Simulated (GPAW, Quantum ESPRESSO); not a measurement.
Consider TiS2 (P-3m1).

```cif
data_structure
_symmetry_space_group_name_H-M 'P 1'
_symmetry_Int_Tables_number 1
_cell_length_a 3.4120
_cell_length_b 3.4120
_cell_length_c 5.6950
_cell_angle_alpha 90.000
_cell_angle_beta 90.000
_cell_angle_gamma 120.000
_cell_volume 57.42
loop_
_atom_site_label
_atom_site_type_symbol
_atom_site_fract_x
_atom_site_fract_y
_atom_site_fract_z
_atom_site_occupancy
Ti1 Ti 0.00000 0.00000 0.00000 1
S2 S 0.66667 0.33333 0.75000 1
S3 S 0.33333 0.66667 0.25000 1
```

Absorber: atom 2, with 3 Ti at 2.43 Å (pyramidal, site symmetry 3m). Method: Quantum ESPRESSO XSpectra, LDA, excited-electron core hole (neutral cell), 9-atom cell with 5.9 Å between holes, 6×6×6 k points, dipole transitions, Lorentzian half width 0.3 eV up to 4 eV, rising linearly to 2.5 eV at 25 eV.

The database entry behind the starting cell is an old determination (1949), so it need not match the best structure at ambient conditions.

Q: Where do the maxima of the S K edge fall?

Main maxima up to 24 eV above the zero (height): 1.1 eV (1.24), 2.8 eV (2.06), 9.6 eV (1.45) and 20.3 eV (1.08). A K edge sees empty p states; the first features are S p mixed into the empty d states of the Ti neighbours, and the broad ones above probably into the cations' higher empty bands. The total-energy difference is 2473.22 eV. One term is added: -16.82 eV, since the hole is spin-paired here and a spin-polarised one costs that much less in the free atom (computed apart). The photon energy is then 2456.39 eV. The functional leaves an error in such absolute values: in the free atom LDA prices this hole 9.1 eV below PBE (computed apart), and PBE is itself good to a few eV.

The S K spectrum (energy from the energy zero of the input (xe0, at the border of filled and empty states); intensity scaled to a mean of 1 over the first 20 eV; the points at xe0, where the cut of filled states can leave a spike, are interpolated; polarised curves are means over the symmetry-equivalent atoms):

```csv
E (eV),isotropic,ε ⊥ c,ε ∥ c
-2.0,0.05,0.05,0.04
-1.4,0.07,0.07,0.06
-0.8,0.11,0.12,0.10
-0.2,0.30,0.31,0.28
0.4,0.81,0.87,0.68
1.0,1.22,1.36,0.93
1.6,0.93,0.91,0.97
2.2,0.89,0.97,0.74
2.8,2.05,2.22,1.72
3.4,1.07,0.92,1.37
4.0,0.38,0.32,0.51
4.6,0.23,0.21,0.27
5.2,0.26,0.24,0.30
5.8,0.42,0.38,0.50
6.4,0.68,0.63,0.80
7.0,0.94,0.90,1.01
7.6,1.16,1.15,1.18
8.2,1.32,1.35,1.26
8.8,1.42,1.45,1.36
9.4,1.45,1.48,1.38
10.0,1.43,1.48,1.33
10.6,1.37,1.41,1.30
11.2,1.29,1.31,1.27
11.8,1.17,1.18,1.15
12.4,1.06,1.07,1.04
13.0,0.98,1.00,0.94
13.6,0.93,0.95,0.88
14.2,0.90,0.91,0.86
14.8,0.89,0.90,0.87
15.4,0.91,0.91,0.90
16.0,0.94,0.94,0.94
16.6,0.97,0.97,0.98
17.2,0.99,0.98,1.01
17.8,1.01,0.99,1.04
18.4,1.03,1.01,1.06
19.0,1.05,1.04,1.08
19.6,1.07,1.07,1.09
20.2,1.08,1.09,1.08
20.8,1.08,1.09,1.06
21.4,1.06,1.07,1.04
22.0,1.03,1.05,1.01
22.6,1.00,1.01,0.98
23.2,0.96,0.96,0.95
23.8,0.93,0.93,0.92
24.4,0.90,0.90,0.90
25.0,0.89,0.89,0.89
25.6,0.88,0.88,0.87
26.2,0.88,0.88,0.86
26.8,0.88,0.89,0.86
27.4,0.88,0.89,0.87
28.0,0.88,0.89,0.87
28.6,0.89,0.89,0.89
29.2,0.90,0.89,0.91
29.8,0.91,0.90,0.93
30.4,0.93,0.91,0.97
31.0,0.95,0.92,1.01
31.6,0.98,0.94,1.05
```

The unit cell's mesh shows no gap over 0.35 eV. That is right for a metallic compound; for a small-gap or correlated insulator it would be the fault of the functional or of the assumed magnetic order, and the hole would be screened too well. The holes are only 5.9 Å apart, so the shape is probably not converged with cell size; no larger cell was run here. Lifetime broadening is put in by hand, and intensities beyond about 20 eV depend on it and on the partial waves. The structure is a published determination, not relaxed.

Wall times of the underlying runs (LDA, TiS2, cutoff 52 Ry), on shared hosts:

| program | run | atoms | k-mesh | core hole | hardware | wall time |
| --- | --- | --- | --- | --- | --- | --- |
| Quantum ESPRESSO's pw.x | SCF | 3 | 9×9×5 | – | 4 MPI ranks of Arm Neoverse V2 | 9.3 s |
| Quantum ESPRESSO's pw.x | SCF | 9 | 5×5×5 | XCH | 4 MPI ranks of Arm Neoverse V2 | 80 s |
| Quantum ESPRESSO's xspectra.x | a stored spectrum broadened anew | 9 | 6×6×6 | XCH | 1 thread of Arm Neoverse V2 | 6.3 s |

Each time is that of one step. Some steps read the files of earlier runs, which need not all be listed here.

[Banner, clock and machine lines of the logs are left out without a mark of their own.]

[Logs are printed without paths, hosts, clocks, repeated set-up lines and the standing remarks that a program may print on its own settings, such as how far it seeks lower states.]

[Hosts, paths, dates, database ids (printed as entryN), source tags and the programs' standing remarks are cut or masked in the printed files.]

[Lists of maxima count a maximum above −3 eV only where it reaches 4 % of the highest in the window and stands out from its surroundings by 2 % of it (1.5 % where it reaches 55 %); shoulders and weaker maxima are passed over, and of the rest the first, up to two pre-edge ones and the few strongest are named.]

[This study's Quantum ESPRESSO runs used version 7.5.]
